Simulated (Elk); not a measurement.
## Bands of HfCo in the lowest magnetic state tried

Aim: the bands and densities of states of HfCo in the lowest state of several starts.

Main program and level: Elk 11.2.3 (patched build); PBE; all-electron APW+lo, Dirac cores, scalar-relativistic bands.

### Step 1. Starting point

The structure is cubic, space group Pm-3m (No. 221). The conventional cell has a = 3.164 Å, b = 3.164 Å, c = 3.164 Å, α = 90.00°, β = 90.00°, γ = 90.00°. Nearest to Hf lie 8 Co at 2.74 Å. Nearest to Co lie 8 Hf at 2.74 Å. Farther neighbours are not listed.

### Step 2. The magnetic state

Bands and densities of states are read from a converged potential, so the magnetic state comes first.

This is the lowest of the starts that converged (ferro +).

The last three numbers of an atom's line are a seed field in its sphere. It points against the wanted moment and shrinks by the factor reducebf each loop.

Input file elk.in:

```
tasks
  0
  33
  73

xctype
  20

rgkmax
  7.0

nempty
  14

swidth
  0.005

reducebf
  0.5

epsengy
  1e-05

maxscl
  100

lmaxi
  3

lmaxapw
  6

lmaxo
  4

nrmtscf
  0.5

stype
  0

spinpol
  .true.

sppath
  './'

avec
  5.97909345832 0.00000000000 0.00000000000
  0.00000000000 5.97909345832 0.00000000000
  0.00000000000 0.00000000000 5.97909345832

atoms
  2
  'Hf.in'
  1
  0.5000000000 0.5000000000 0.5000000000   0.000000 0.000000 0.000000
  'Co.in'
  1
  0.0000000000 0.0000000000 0.0000000000   0.000000 0.000000 -0.150000

ngridk
  8 8 8

plot3d
  0 0 0
  1 0 0
  0 1 0
  0 0 1
  16 16 16
```

Launch:

```sh
> OMP_NUM_THREADS=2 elk
```

Numbers of over 12 decimals in the logs are rounded to 6 here.

The program printed:

```text
Warning(gndstate): core states of species 2 leak from the muffin-tin :   0.5148610024E-03

--- INFO.OUT ---
┌─────────────────────────┐
│ Elk code version 11.2.3 │
└─────────────────────────┘

All units are atomic (Hartree, Bohr, etc.)

┌─────────────────────────────────────────────────┐
│ Ground-state run starting from atomic densities │
└─────────────────────────────────────────────────┘

Lattice vectors :
   5.979093458       0.000000000       0.000000000
   0.000000000       5.979093458       0.000000000
   0.000000000       0.000000000       5.979093458

Species : 1 (Hf)
 parameters loaded from : Hf.in
 name : hafnium
 nuclear charge    :   -72.00000000
 electronic charge :    72.00000000
 atomic mass :    325367.3659
 muffin-tin radius :    2.761255984
 number of radial points in muffin-tin :    349
 inner part over the whole radius :   0.9929157764E-02
 number on inner part of muffin-tin    :    246
 approximate nuclear radius :   0.1000320365E-03
 number of mesh points to nuclear radius :    121
 atomic positions (lattice), magnetic fields (Cartesian) :
  1 :   0.00000000  0.00000000  0.00000000    0.00000000  0.00000000  0.00000000

Species : 2 (Co)
 parameters loaded from : Co.in
 name : cobalt
 nuclear charge    :   -27.00000000
 electronic charge :    27.00000000
 atomic mass :    107428.6517
 muffin-tin radius :    2.366790843
 number of radial points in muffin-tin :    249
 inner part over the whole radius :   0.9674941302E-02
 number on inner part of muffin-tin    :    172
 approximate nuclear radius :   0.7243775530E-04
 number of mesh points to nuclear radius :     76
 atomic positions (lattice), magnetic fields (Cartesian) :
  1 :   0.50000000  0.50000000  0.50000000    0.00000000  0.00000000 -0.15000000

Total number of atoms per unit cell :    2
Total muffin-tin volume :    143.7230110
 ratio of muffin-tin to unit cell volume :   0.6723885069

Spin treatment :
 spin-polarised
 global magnetic field (Cartesian) :    0.000000000       0.000000000       0.000000000
 collinear magnetisation in z-direction

Number of Bravais lattice symmetries :   48
Number of crystal symmetries         :   48
Crystal has inversion symmetry
Real symmetric eigensolver will be used

k-point grid :      8     8     8
k-point offset :    0.000000000       0.000000000       0.000000000
k-point set is reduced with full crystal symmetry group
Total number of k-points :       35

Muffin-tin radius times maximum |G+k| :    7.000000000
 using average radius
Maximum |G+k| for APW functions       :    2.730084275
Maximum (1/2)|G+k|²                   :    3.726680073
Maximum |G| for potential and density :    12.00000000
Constant for pseudocharge density :    8
 order of it for each species :   13  13
 order of it for pair densities of each species (exact exchange by exxq0 0: 13) :   11   8
Radial integration step length :    1

G-vector grid sizes :     24    24    24
Number of G-vectors :     6235

Maximum angular momentum used for
 APW functions            :    6
 outer part of muffin-tin :    4
 inner part of muffin-tin :    3

Number of empty states         :     28
Total number of valence states :     98
Total number of core states    :     58

Third-order local-orbitals added for an l without core states : T
Total number of local-orbitals :     56

Exchange-correlation functional :     20     0     0
 Perdew-Burke-Ernzerhof, Phys. Rev. Lett. 77, 3865 (1996)
 gradient requirement :    1
 generalised gradient approximation (GGA)

Smearing type :    0
 Gaussian
Smearing width :   0.5000000000E-02
Effective electronic temperature (K) :    1578.875124

Mixing type :    3
 Broyden mixing, J. Phys. A: Math. Gen. 17, L317 (1984)

Kohn-Sham potential initialised from atomic data

┌──────────────────────────────┐
│ Self-consistent loop started │
└──────────────────────────────┘

┌─────────────────┐
│ Loop number : 1 │
└─────────────────┘

Energies :
 Fermi                       :     0.205093
 sum of occupied eigenvalues :     -10041.817843322
 electron kinetic            :      18302.602234209
 core electron kinetic       :      17628.986321090
 Coulomb                     :     -34424.097577119
 Coulomb potential           :     -27860.880850699
 nuclear-nuclear             :     -1663.7026323887
 electron-nuclear            :     -37702.469323363
 Hartree                     :      4942.0743786335
 Madelung                    :     -20493.657151769
 xc potential                :     -483.47557765116
 xc effective B-field        :    -0.28954009138171E-01
 external B-field            :      0.000000
 exchange                    :     -364.30524026364
 correlation                 :     -5.611173
 electron entropic           :    -0.41658650564510E-03
 total energy                :     -16491.412172612
 (external B-field energy excluded from total)

Density of states at Fermi energy :    33.32692045
 (states/Hartree/unit cell)

Estimated indirect band gap :   0.5531962609E-03
 from k-point 25 to k-point 34
Estimated direct band gap   :   0.6805294281E-02
 at k-point 25

Charges :
 core                        :    58.00000000
 valence                     :    41.00000000
 interstitial                :    2.175501942
 muffin-tins (core leakage)
  species : 1 (Hf)
   atom 1                    :    69.85568059     ( -0.6738203047E-04)
  species : 2 (Co)
   atom 1                    :    26.96881747     (  0.5137387117E-03)
 total in muffin-tins        :    96.82449806
 total calculated charge     :    98.99418160
 total charge                :    99.00000000
 error                       :   0.5818404383E-02

Moments :
 interstitial                :  -0.1028256408
 muffin-tins
  species : 1 (Hf)
   atom 1                    :  -0.1572019437
  species : 2 (Co)
   atom 1                    :    1.078150927
 total in muffin-tins        :   0.9209489829
 total moment                :   0.8181233421

[... earlier loops left out ...]

┌──────────────────┐
│ Loop number : 23 │
└──────────────────┘

Energies :
 Fermi                       :     0.339071
 sum of occupied eigenvalues :     -10034.921826317
 electron kinetic            :      18303.203945069
 core electron kinetic       :      17629.005062694
 Coulomb                     :     -34424.903298234
 Coulomb potential           :     -27855.159323558
 nuclear-nuclear             :     -1663.7026323887
 electron-nuclear            :     -37709.883795768
 Hartree                     :      4948.6831299225
 Madelung                    :     -20497.323636455
 xc potential                :     -482.93997878358
 xc effective B-field        :    -0.26469131066002E-01
 external B-field            :      0.000000
 exchange                    :     -364.02133266372
 correlation                 :     -5.614500
 electron entropic           :    -0.48827019113759E-03
 total energy                :     -16491.335674529
 (external B-field energy excluded from total)

Density of states at Fermi energy :    39.06161529
 (states/Hartree/unit cell)

Estimated indirect band gap :   0.1316522379E-02
 from k-point 35 to k-point 33
Estimated direct band gap   :   0.1784829085E-02
 at k-point 35

Charges :
 core                        :    58.00000000
 valence                     :    41.00000000
 interstitial                :    2.297070007
 muffin-tins (core leakage)
  species : 1 (Hf)
   atom 1                    :    70.47119603     ( -0.6741447748E-04)
  species : 2 (Co)
   atom 1                    :    26.23173396     (  0.5148610024E-03)
 total in muffin-tins        :    96.70292999
 total calculated charge     :    98.99503763
 total charge                :    99.00000000
 error                       :   0.4962370205E-02

Moments :
 interstitial                :  -0.4712096066E-01
 muffin-tins
  species : 1 (Hf)
   atom 1                    :  -0.8869727512E-01
  species : 2 (Co)
   atom 1                    :    1.009500713
 total in muffin-tins        :   0.9208034377
 total moment                :   0.8736824770

┌──────────────────────────────┐
│ Self-consistent loop stopped │
└──────────────────────────────┘

Warning : core states of species 2 leak from the muffin-tin :   0.5148610024E-03

Wrote STATE.OUT
```

Wall time 22 s (2 threads of Arm Neoverse V2, shared host); peak memory 0.07 GiB.

Numbers from this step:

- density of states at the Fermi level: 1.435 states/eV/cell
- moment between the spheres: -0.04712 μB
- magnetization: 0.8737 μB
- final state: ferromagnetic
- largest moment: 1.010 μB

### Step 3. Bands and density of states

The potential is kept. Point names follow a standard table for this cell's lattice and can differ from other conventions. The density of states is interpolated from the levels on the mesh (so its value at the Fermi level can differ from the smeared one of the ground-state run), and the bands are solved anew along a path of special points.

elk.in: that of step 2 with these lines changed.

```diff
@@ -1,5 +1,5 @@
 tasks
-  0
-  33
-  73
+  10
+  20
+  15
 
@@ -59,3 +59,3 @@
   1
-  0.0000000000 0.0000000000 0.0000000000   0.000000 0.000000 -0.150000
+  0.0000000000 0.0000000000 0.0000000000   0.000000 0.000000 -0.000150
 
@@ -64,7 +64,14 @@
 
-plot3d
-  0 0 0
-  1 0 0
-  0 1 0
-  0 0 1
-  16 16 16
+wplot
+  300 60 1
+  -0.35000 0.25000
+
+plot1d
+  7 84
+  0.00000000 0.00000000 0.00000000
+  0.00000000 0.50000000 0.00000000
+  0.50000000 0.50000000 0.00000000
+  0.00000000 0.00000000 0.00000000
+  0.50000000 0.50000000 0.50000000
+  0.00000000 0.50000000 0.00000000
+  0.50000000 0.50000000 0.50000000
```

Launch:

```sh
> OMP_NUM_THREADS=2 elk
```

The program printed:

```text
┌─────────────────────────────────┐
│ Elk code version 11.2.3 started │
└─────────────────────────────────┘

Info(readinput): the functional depends on the density's gradient
 twice the muffin-tin radial points are taken where nrmtscf is not given

┌───────────────────┐
│ Current task : 10 │
└───────────────────┘
Info(checkmt): changed muffin-tin radius of species 1 (Hf) from   2.8000 to   2.7613
Info(checkmt): changed muffin-tin radius of species 2 (Co) from   2.4000 to   2.3668

Info(findsymcrys): atomic basis shift (lattice) :
  0.5000000000      0.5000000000      0.5000000000
See GEOMETRY.OUT for new atomic positions

Info(writedos):
 Total density of states written to TDOS.OUT

 Partial density of states written to PDOS_Sss_Aaaaa.OUT
 for all species and atoms

 Spin-quantisation axis :    0.000000000       0.000000000       1.000000000

 Eigenvalues of a random matrix symmetrised with the site
 symmetries in the Yₗₘ basis written to ELMIREP.OUT for all
 species and atoms. Degenerate eigenvalues correspond to
 irreducible representations of each site symmetry group

 Interstitial density of states written to IDOS.OUT

 Fermi energy is at zero in plots

 DOS units are states/Hartree/unit cell

┌───────────────────┐
│ Current task : 20 │
└───────────────────┘

Info(bandstr):
 Band structure plot written to BAND.OUT

 Fermi energy is at zero in plot

 Vertex location lines written to BANDLINES.OUT

┌───────────────────┐
│ Current task : 15 │
└───────────────────┘

Info(writelsj):
 muffin-tin L, S and J expectation values written to LSJ.OUT

┌──────────────────┐
│ Elk code stopped │
└──────────────────┘
```

It took 10 s on 2 threads; peak memory 0.08 GiB; 21 s of CPU time.

Electronic bands along the path, in eV, zero at the Fermi level; # counts the bands kept:

| point | up #6 | up #7 | up #8 | up #9 | down #5 | down #6 | down #7 | down #8 |
| --- | --- | --- | --- | --- | --- | --- | --- | --- |
| Γ | -1.76 | 0.75 | 0.77 | 5.30 | -1.09 | -1.06 | 1.39 | 1.41 |
| 0.45 of the way | -1.65 | 0.32 | 0.68 | 3.07 | -1.10 | -0.96 | 0.79 | 1.39 |
| X | -1.48 | -0.84 | -0.55 | 1.52 | -1.10 | -0.76 | -0.71 | 0.34 |
| 0.55 of the way | -1.29 | -1.10 | 1.04 | 1.46 | -1.36 | -0.98 | 0.14 | 1.14 |
| M | -1.01 | 0.70 | 0.70 | 1.45 | -0.05 | 0.21 | 0.69 | 0.69 |
| halfway | -1.70 | 0.28 | 0.87 | 1.30 | -1.28 | -1.02 | 0.88 | 1.29 |
| Γ | -1.76 | 0.75 | 0.77 | 5.30 | -1.09 | -1.06 | 1.39 | 1.41 |
| halfway | -2.28 | 0.64 | 0.66 | 2.25 | -1.73 | -1.70 | 1.21 | 1.24 |
| R | -2.35 | -1.46 | -1.41 | 4.61 | -1.75 | -1.73 | 0.00 | 0.05 |
| halfway | -1.68 | -1.10 | 0.17 | 2.12 | -1.53 | -1.51 | 0.16 | 0.83 |
| X | -1.48 | -0.84 | -0.55 | 1.52 | -1.10 | -0.76 | -0.71 | 0.34 |
| 0.47 of the way | -1.70 | -1.08 | 0.32 | 1.85 | -1.51 | -1.47 | 0.17 | 0.91 |
| R | -2.35 | -1.46 | -1.41 | 4.61 | -1.75 | -1.73 | 0.00 | 0.05 |

The density of states has structure finer than the step of the table below, so its rows give means over 0.5 eV, whole bins alone (the curve runs from -9.52 to 6.75 eV). Peaks (eV: height): up -3.48: 2.02, -2.50: 2.37, -2.01: 4.96, 0.71: 1.99; down -1.96: 2.99, -1.31: 4.32, 0.38: 1.73, 1.09: 2.01; Hf1 d up 0.65: 0.787, 1.58: 0.803, 2.67: 0.558, 4.24: 1.06; Hf1 d down 1.09: 0.680, 1.74: 0.783, 2.72: 0.556, 4.41: 1.08; Co2 d up -3.48: 1.07, -2.01: 4.01.

Table of density of states by energy, zero at the Fermi level; means over each step; values in states/eV/cell:

| energy (eV) | up | down | Hf1 d up | Hf1 d down | Co2 d up | Co2 d down |
| --- | --- | --- | --- | --- | --- | --- |
| -8.5 | 0 | 0 | 0 | 0 | 0 | 0 |
| -8.0 | 0.0116 | 0.0124 | 0 | 0 | 0 | 0 |
| -7.5 | 0.0513 | 0.0505 | 1.4e-4 | 1.4e-4 | 7.3e-5 | 6.8e-5 |
| -7.0 | 0.0786 | 0.0783 | 6.2e-4 | 6.5e-4 | 3.7e-4 | 2.9e-4 |
| -6.5 | 0.106 | 0.104 | 0.00166 | 0.00170 | 0.00116 | 8.4e-4 |
| -6.0 | 0.137 | 0.135 | 0.00396 | 0.00401 | 0.00310 | 0.00215 |
| -5.5 | 0.187 | 0.180 | 0.00901 | 0.00883 | 0.00798 | 0.00506 |
| -5.0 | 0.288 | 0.255 | 0.0247 | 0.0206 | 0.0240 | 0.0123 |
| -4.5 | 0.612 | 0.469 | 0.107 | 0.0794 | 0.108 | 0.0473 |
| -4.0 | 0.778 | 0.462 | 0.139 | 0.107 | 0.269 | 0.0592 |
| -3.5 | 1.57 | 0.799 | 0.232 | 0.169 | 0.814 | 0.213 |
| -3.0 | 1.25 | 1.22 | 0.134 | 0.264 | 0.830 | 0.468 |
| -2.5 | 2.09 | 0.757 | 0.250 | 0.173 | 1.52 | 0.340 |
| -2.0 | 3.67 | 2.24 | 0.233 | 0.396 | 2.92 | 1.37 |
| -1.5 | 1.09 | 3.09 | 0.0721 | 0.310 | 0.793 | 2.20 |
| -1.0 | 0.563 | 1.91 | 0.0636 | 0.119 | 0.366 | 1.41 |
| -0.5 | 0.859 | 0.207 | 0.160 | 0.0184 | 0.399 | 0.0909 |
| 0.0 | 0.850 | 0.644 | 0.271 | 0.0847 | 0.284 | 0.454 |
| 0.5 | 1.42 | 1.52 | 0.594 | 0.289 | 0.388 | 0.954 |
| 1.0 | 0.402 | 1.56 | 0.154 | 0.506 | 0.0973 | 0.688 |
| 1.5 | 0.914 | 0.931 | 0.511 | 0.409 | 0.124 | 0.285 |
| 2.0 | 0.637 | 0.863 | 0.378 | 0.461 | 0.0816 | 0.180 |
| 2.5 | 0.690 | 0.632 | 0.422 | 0.372 | 0.0729 | 0.0939 |
| 3.0 | 0.631 | 0.659 | 0.374 | 0.386 | 0.0761 | 0.0981 |
| 3.5 | 0.531 | 0.517 | 0.304 | 0.289 | 0.0834 | 0.0966 |
| 4.0 | 0.913 | 0.750 | 0.574 | 0.449 | 0.150 | 0.147 |
| 4.5 | 1.07 | 1.26 | 0.708 | 0.818 | 0.155 | 0.229 |
| 5.0 | 0.399 | 0.449 | 0.245 | 0.273 | 0.0472 | 0.0667 |
| 5.5 | 0.114 | 0.133 | 0.0333 | 0.0388 | 0.0157 | 0.0234 |
| 6.0 | 0.0743 | 0.0917 | 0.0242 | 0.0268 | 0.00582 | 0.00982 |

### Step 4. Outcome

```yaml
state: ferromagnetic
largest_moment: 1.01 μB
```

Right at the Fermi level (the table gives means over its steps) the density of states is 0.78 states/eV a cell for spin up and 0.42 for spin down. Within the window shown, the centres of the Co2 d states of the two spins lie 0.98 eV apart, a rough measure of the splitting of the spins. The state is the lowest of the starts that converged. These are Kohn–Sham levels without spin–orbit coupling. The smearing is not Fermi–Dirac, so its width is no temperature.

[Logs and program files are shortened in this print: banners, set-up blocks, solver, clock and traceback lines can be left out without a mark of their own.]

[Logs are printed without paths, hosts, clocks, repeated set-up lines and the standing remarks that a program may print on its own settings, such as how far it seeks lower states.]

[Hosts, paths, dates, database ids (printed as entryN), source tags and the programs' standing remarks are cut or masked in the printed files.]

[Where a cell is said to come from a database of computed structures, the database is the Materials Project.]
